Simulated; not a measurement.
# Bands by layer and vacuum level of the (110) face of WSi2 (12-atom slab), part 4 of 4

Wanted: the bands by layer, the work function or ionisation potential, and valence spectra of the (110) face of WSi2 (12-atom slab). Spin–orbit coupling is left out of the bands unless a step names it.

DFT, PBE, plane-wave PAW, scalar-relativistic; PAW set soft_1.

So far. Step 3 (Layer-resolved bands, DOS and potential): The largest force component on a free atom is 0.012 eV/Å, so the atoms are at rest for these settings too. At the Fermi level the DOS is 6.07 states/eV a cell, and on the broadened curves W 5d holds 62 % of the total there.

**8. Z+1 stand-in on atom 8**

System of this step: ReSi8W3. The cell holds 12 atoms: 8 Si, 3 W and 1 Re. Its edges and angles: a = 4.527 Å, b = 4.545 Å, c = 22.817 Å, α = 90.0°, β = 90.0°, γ = 120.1°. It derives from Si2W. Regions: L1, 3 atoms (2 Si and 1 W); L2, 3 atoms (1 W and 2 Si); L3, 3 atoms (2 Si and 1 Re); rest, 3 atoms (2 Si and 1 W). Vacuum lies along c.

The same swap on atom 8.

The input, input.yaml:

```yaml
crystal:
  lattice:
    - [4.5267083761, 0.0, 0.0]
    - [-2.2816823135, 3.930769225, 0.0]
    - [0.0, 0.0, 22.8174993201]
  atoms:
    - { symbol: Si, position: [0.3230189202, 0.6615094601, 0.6527525239] }
    - { symbol: Si, position: [0.6769810798, 0.3384905399, 0.6527525239] }
    - { symbol: W, position: [1.0, 1.0, 0.6442843955] }
    - { symbol: W, position: [1.0, 0.5, 0.549797301] }
    - { symbol: Si, position: [0.3306, 0.1653, 0.549797301] }
    - { symbol: Si, position: [0.6694, 0.8347, 0.549797301] }
    - { symbol: Si, position: [0.3306, 0.6653, 0.450202699] }
    - { symbol: Re, position: [1.0, 1.0, 0.450202699] }
    - { symbol: Si, position: [0.6694, 0.3347, 0.450202699] }
    - { symbol: Si, position: [0.3230189202, 0.1615094601, 0.3472474761] }
    - { symbol: Si, position: [0.6769810798, 0.8384905399, 0.3472474761] }
    - { symbol: W, position: [1.0, 0.5, 0.3557156045] }
kpoints:
  mp_grid: { grid: [10, 10, 1] }
scf:
  occupations: { method: fermi_dirac, width: 0.05 }
  n_extra_bands: 13
hamiltonian:
  xc: pbe
  pseudopotentials: { kind: paw, paw: { folder: soft_1 } }
output:
  forces: true
  write_potential: true
  volumetric_format: []
efield:
  axis: 3
  dipole_correction: true
```

On the command line:

```sh
$ dft run input.yaml --threads 4 --pin off --max-ram 14336MiB --backend cpu --events-out ev --progress --plain --runs-dir out
```

Numbers of over 12 decimals in the logs are rounded to 6 here.

The program printed:

```text
[...]
Crystal: 12 atoms, lattice volume = 406.002 Å³
Basis set: ecut = 420 eV, 7939 PW (Γ), exchange–correlation on 64×64×320 points (8 copies of the dense FFT grid, shifted against one another)
Bands: 58, of which v1, the nominal top of the filled ones, is band 45 counted from 1 (44 counted from 0)
Symmetry: 4 space group operations
[...]
k-point 0: bands = [... 41 lower, 4.0137, 4.1039, 4.1994, 4.2772, 4.3999, 4.5172, 4.5966, 6.8059, ... 9 higher]
  k-point 1: bands = [... 41 lower, 3.7461, 3.8593, 3.9910, 4.1651, 4.2362, 4.3928, 4.4123, 6.5112, ... 9 higher]
  k-point 2: bands = [... 41 lower, 3.1076, 3.4809, 3.8293, 3.9449, 3.9830, 4.1668, 4.4910, 5.8708, ... 9 higher]
  k-point 30: bands = [... 41 lower, 3.2651, 3.3275, 3.4168, 3.9704, 4.0488, 4.5893, 5.2624, 5.4864, ... 9 higher]
[key lines of the parts left out:]
SCF converged after 11 iterations
Free energy (F): -47112.773863 eV
Fermi energy:    3.997441 eV
Dipole field:    D = 0.003741 V/Å  (p = 0.008393 e·Å, saw-weighted, corrected)
Work function:   Φ+ = 4.2868 eV   Φ− = 4.3721 eV
```

Run time: 57 s. Hardware: 4 threads of Intel Xeon at 2.50GHz (Skylake/Cascade Lake), shared host; peak memory 1.1 GiB.

This step gave:

```yaml
free_energy: -47112.7739 eV
energy_at_zero_smearing: -47112.7481 eV
smearing_term_ts: 0.05159 eV
fermi_energy: 3.997 eV
symmetry_operations: 4
```

**9. Z+1 stand-in on atom 7**

System of this step: Si7PW4. The cell holds 12 atoms: 7 Si, 4 W and 1 P. Cell: a = 4.527 Å, b = 4.545 Å, c = 22.817 Å, α = 90.0°, β = 90.0°, γ = 120.1°. It derives from Si2W. Regions: L1, 3 atoms (2 Si and 1 W); L2, 3 atoms (1 W and 2 Si); L3, 3 atoms (1 P, 1 Si and 1 W); rest, 3 atoms (2 Si and 1 W). Vacuum lies along c.

The same swap on atom 7.

input.yaml: that of step 8 with these lines changed.

```diff
@@ -12,4 +12,4 @@
     - { symbol: Si, position: [0.6694, 0.8347, 0.549797301] }
-    - { symbol: Si, position: [0.3306, 0.6653, 0.450202699] }
-    - { symbol: Re, position: [1.0, 1.0, 0.450202699] }
+    - { symbol: P, position: [0.3306, 0.6653, 0.450202699] }
+    - { symbol: W, position: [1.0, 1.0, 0.450202699] }
     - { symbol: Si, position: [0.6694, 0.3347, 0.450202699] }
```

The program printed:

```text
[...]
Crystal: 12 atoms, lattice volume = 406.002 Å³
Basis set: ecut = 420 eV, 7939 PW (Γ), exchange–correlation on 64×64×320 points (8 copies of the dense FFT grid, shifted against one another)
Bands: 58, of which v1, the nominal top of the filled ones, is band 45 counted from 1 (44 counted from 0)
Symmetry: 2 space group operations
[...]
k-point 0: bands = [... 41 lower, 4.0497, 4.1189, 4.2108, 4.3211, 4.4943, 4.5647, 4.5763, 6.5934, ... 9 higher]
  k-point 1: bands = [... 41 lower, 3.7618, 3.8793, 4.0123, 4.1789, 4.3379, 4.3823, 4.4676, 6.2151, ... 9 higher]
  k-point 2: bands = [... 41 lower, 3.1121, 3.4932, 3.7965, 3.9489, 4.0750, 4.1931, 4.5578, 5.5770, ... 9 higher]
  k-point 30: bands = [... 41 lower, 3.2226, 3.4925, 3.7364, 3.7741, 3.9222, 4.8615, 5.1552, 5.3895, ... 9 higher]
[key lines of the parts left out:]
SCF converged after 11 iterations
Free energy (F): -46749.048479 eV
Fermi energy:    4.032110 eV
Dipole field:    D = 0.003846 V/Å  (p = 0.008630 e·Å, saw-weighted, corrected)
Work function:   Φ+ = 4.2877 eV   Φ− = 4.3754 eV
```

It took 52 s on 4 threads; peak memory 1.1 GiB; 3.4 min of CPU time.

This step gave:

```yaml
free_energy: -46749.0485 eV
energy_at_zero_smearing: -46749.0256 eV
smearing_term_ts: 0.04575 eV
fermi_energy: 4.032 eV
symmetry_operations: 2
```

**10. Shifts from the Z+1 runs**

An atom with a screened core hole acts like the next element, so the difference of two such total energies is the shift between the two sites; positive is more bound. Shifts count from the last listed atom of each element.

```tsv
atom	region	replaced by	shell meant	free energy (eV)	shift (eV)
W3	layer 1	Re	4f	-47113.200	-0.43
W4	layer 2	Re	4f	-47112.774	+0.00
W8	layer 3	Re	4f	-47112.774	+0.00
Si2	layer 1	P	2p	-46749.380	-0.33
Si6	layer 2	P	2p	-46749.048	+0.00
Si7	layer 3	P	2p	-46749.048	+0.00
```

The stand-in's nearest image is 4.5 Å away. The method gives no absolute levels and the same shift for every shell of an atom. Sites with equal energies can be equivalent by symmetry.

**11. Summary of results**

```json
{
 "work function": "4.34 eV",
 "states held at the top": "0.18 eV at Γ (49 % on each face); 0.26 eV at Γ (48 % on each face); 0.45 eV at Γ (47 % on each face); 0.64 eV at Γ (48 % on each face)",
 "W 5d centre of the filled part above −10 eV, from the plotted curve, layer 1": "-2.55 eV",
 "W 5d centre of the filled part above −10 eV, from the plotted curve, layer 3": "-3.23 eV",
 "W core shifts among the listed atoms, from the last listed one": "-0.43 to +0.00 eV",
 "Si core shifts among the listed atoms, from the last listed one": "-0.33 to +0.00 eV"
}
```

**Reading.** The Fermi level of the (110) face of WSi2 (12-atom slab) lies 4.34 eV below the vacuum. 4 levels of weight over 0.3 between −3.0 and 3.0 eV at the labelled points keep to the outer layers (over 36 % in the top region, under 6 % in the middle), as surface states do (in so thin a slab a quantum-well level with a node in the middle can look the same); of these the nearest to the zero is at 0.18 eV (Γ), an empty state that only inverse or two-photon photoemission would see. Core shifts by the Z+1 route: W -0.43 to +0.00 eV; Si -0.33 to +0.00 eV. Among the sites run, the most bound W 4f level is that of W4 (layer 2), tied with W8, bonded to 10 Si; the least bound, 0.43 eV shallower, that of W3 (layer 1), bonded to 8 Si. Electronegativity alone would give the other order, so something outweighs it here, such as the screening of the hole. Among the sites run, the most bound Si 2p level is that of Si6 (layer 2), tied with Si7, bonded to 5 W and 5 Si; the least bound, 0.33 eV shallower, that of Si2 (layer 1), bonded to 4 W and 4 Si. At 21.2 eV the valence spectrum has its highest listed peaks within 10.8 eV at 0.5 eV (W 5d) and 2.0 eV (W 5d). At 1486.7 eV the valence spectrum has its highest listed peaks within 13 eV at 0.5 eV (W 5d) and 2.0 eV (W 5d). The shell named is the one with most of the intensity, cross sections included, not always the one with most states there. Spin–orbit coupling is left out, which matters for the heavy atoms here. The slab's own atoms span 7.0 Å, so bulk bands appear as a few quantum-well levels, and states of the two faces can mix.

[Logs are printed without paths, hosts, clocks, repeated set-up lines and the standing remarks that a program may print on its own settings, such as how far it seeks lower states.]

[Hosts, paths, dates, database ids (printed as entryN), source tags and the programs' standing remarks are cut or masked in the printed files.]

[Maps of the electrostatic potential energy from the program leave out the sawtooth potential of an applied field or a dipole correction, so their vacuum need not be flat; work functions include it.]
